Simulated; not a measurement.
# Sensitivity of the G0W0 gap of Ga2S3 (Cc)

A base run on Ga2S3 (Cc), then changed inputs.

Main program and level: unnamed code; G0W0 on LDA, plane waves, PAW; PAW set soft_1.

This is a report of a sequence of runs, with most program output left out.

In doubt: masses and optical values from hybrid runs of this build are listed as unsure (step 4), which bears on the screening that GW takes from such a start.

### Step 1. The structure

It takes space group Cc (No. 9, monoclinic). The conventional cell has a = 11.107 Å, b = 6.395 Å, c = 7.021 Å, α = 90.00°, β = 121.17°, γ = 90.00°. Ga has 4 S at 2.19 to 2.33 Å nearest. Nearest to Ga lie 4 S at 2.20 to 2.32 Å. Nearest to S lie 2 Ga at 2.19 to 2.20 Å. Nearest to S lie 3 Ga at 2.31 to 2.32 Å. Nearest to S lie 3 Ga at 2.31 to 2.33 Å. Farther neighbours and most contacts between anions are not listed.

The cell and positions come from the Crystallography Open Database and are kept as given unless a step says otherwise.

### Step 2. The base run: 2×2×2 mesh, 499 empty bands, screening to 102 eV, PAW set soft_1 files

Now the one-shot GW correction: screening in the RPA, then the self-energy of the levels asked for. This step takes PAW set soft_1 files.

The input, input.yaml:

```yaml
crystal:
  lattice:
    - [5.5535, -3.1975, 0.0]
    - [5.5535, 3.1975, 0.0]
    - [-3.6339226554, 0.0, 6.0074160114]
  atoms:
    - { symbol: Ga, position: [0.63979, 0.44447, 0.12512] }
    - { symbol: Ga, position: [0.44447, 0.63979, 0.62512] }
    - { symbol: Ga, position: [0.2682, 0.13232, 0.11559] }
    - { symbol: Ga, position: [0.13232, 0.2682, 0.61559] }
    - { symbol: S, position: [0.9089, 0.0811, 0.9838] }
    - { symbol: S, position: [0.0811, 0.9089, 0.4838] }
    - { symbol: S, position: [0.4303, 0.2453, 0.4999] }
    - { symbol: S, position: [0.2453, 0.4303, 0.9999] }
    - { symbol: S, position: [0.5901, 0.7581, 0.0084] }
    - { symbol: S, position: [0.7581, 0.5901, 0.5084] }
kpoints:
  mp_grid: { grid: [2, 2, 2] }
hamiltonian:
  xc: lda
  pseudopotentials: { kind: paw, paw: { folder: soft_1 }, xc_functional: pbe }
scf:
  occupations: { method: fixed }
gw:
  n_empty_bands: 499
  ecut_chi: 102
  qp_bands: [v3, c3]
  qp_kpoints: band_edges
  screening: { model: contour_deformation }
```

Launch:

```
dft run input.yaml --threads 3 --pin off --max-ram 92160MiB --backend cuda --events-out ev --progress --plain --runs-dir out --devices 1 --max-vram 13GiB
```

Wall time 19 s (1 × NVIDIA H100 80GB HBM3 (shared by 6 runs) with 3 threads of AMD EPYC 7R13 (Zen 3), shared host); peak memory 1.6 GiB; 31 s of CPU time.

This step gave:

```yaml
bands_summed: 543
rpa_eps_infinity_on_this_mesh_eigenvalues: 7.031, 7.184, 7.933
plane_waves_in_the_screening_matrix: 495
q_points_in_the_mesh: 8
g0w0_gap_on_the_mesh: 2.981 eV
k_of_the_valence_top: 0, 0, 0
k_of_the_conduction_bottom: 0, 0, 0
starting_gap_on_the_mesh: 1.662 eV
z_at_the_valence_top: 0.7382
z_at_the_conduction_bottom: 0.7731
least_direct_g0w0_gap_on_the_computed_points: 2.981 eV
```

The gap on the mesh goes from 1.66 eV to 2.98 eV, a correction of +1.32 eV. Between the two edge states, bare exchange in place of the xc potential would open the gap by 7.81 eV, and correlation takes back 6.49 eV.

### Step 3. Variant: fewer bands

input.yaml, as its differences from that of step 2:

```diff
@@ -24,4 +24,4 @@
 gw:
-  n_empty_bands: 499
-  ecut_chi: 102
+  n_empty_bands: 96
+  ecut_chi: 100
   qp_bands: [v3, c3]
```

It took 11 s on 1 × NVIDIA H100 80GB HBM3 (shared by 6 runs) with 3 threads; peak memory 1.3 GiB; 18 s of CPU time.

Against the base:

```
              setting  base  variant
          empty bands   499       96
screening cutoff (eV)   102      100
```

```
                                    quantity  variant   base
                    starting gap on the mesh    1.662  1.662
                        G0W0 gap on the mesh    3.022  2.981
least direct G0W0 gap on the computed points    3.022  2.981
                        Z at the valence top    0.740  0.738
                  Z at the conduction bottom    0.776  0.773
```

### Step 4. Variant: starting point

This step: G0W0 on Hartree-Fock, plane waves, PAW; PAW set soft_1.

input.yaml, as its differences from that of step 3:

```diff
@@ -19,4 +19,4 @@
 hamiltonian:
-  xc: lda
-  pseudopotentials: { kind: paw, paw: { folder: soft_1 }, xc_functional: pbe }
+  xc: hf
+  pseudopotentials: { kind: paw, paw: { folder: soft_1 } }
 scf:
@@ -24,3 +24,3 @@
 gw:
-  n_empty_bands: 96
+  n_empty_bands: 484
   ecut_chi: 100
```

The job ended after 71 s (1 × NVIDIA H100 80GB HBM3 (shared by 6 runs) with 3 threads; peak memory 1.7 GiB; 90 s of CPU time).

The G0W0 gap on the mesh is 5.510 eV.

Against the base:

```
              setting  base       variant
                start   LDA  Hartree-Fock
          empty bands   499           484
screening cutoff (eV)   102           100
```

```
                                    quantity  variant   base
                    starting gap on the mesh    9.880  1.662
                        G0W0 gap on the mesh    5.510  2.981
least direct G0W0 gap on the computed points    5.510  2.981
                        Z at the valence top    0.878  0.738
                  Z at the conduction bottom    0.891  0.773
```

### Step 5. Results

```yaml
base: 2.98 eV, 19 s
fewer_bands: 3.02 eV, 11 s
starting_point: 5.51 eV, 71 s
```

**Reading.** Fewer bands: the gap moves by +0.04 eV; such settings are too crude to quote. The variant differs from the base in empty bands and screening cutoff together, so the change can't be laid to one of them. Starting point: the gap moves by +2.53 eV and the time by a factor of 3.7. The variant differs from the base in start, empty bands and screening cutoff together, so the change can't be laid to one of them. All runs here use a coarse mesh and modest cutoffs; they test settings and are not final values. The 2×2×2 mesh is coarse for this cell (its supercell is 13 Å along the shortest edge). The RPA ε∞ on it, from the LDA start, is 7.03, 7.18 and 7.93; such meshes misread the long-range screening, most where the gap is narrow. The many-body steps are scalar-relativistic: spin-orbit coupling is not in them.

[Paths, hosts, dates, memory and timing lines, banners, echoed tables and standing remarks are left out of the program output.]

[Logs are printed without paths, hosts, clocks, repeated set-up lines and the standing remarks that a program may print on its own settings, such as how far it seeks lower states.]

[Runs of the session that timed out or met a known fault of the program may be left out.]

[Cells called generated may have been cut or substituted from an entry of the Crystallography Open Database or the Materials Project.]

[Hosts, paths, dates, database ids (printed as entryN), source tags and the programs' standing remarks are cut or masked in the printed files.]
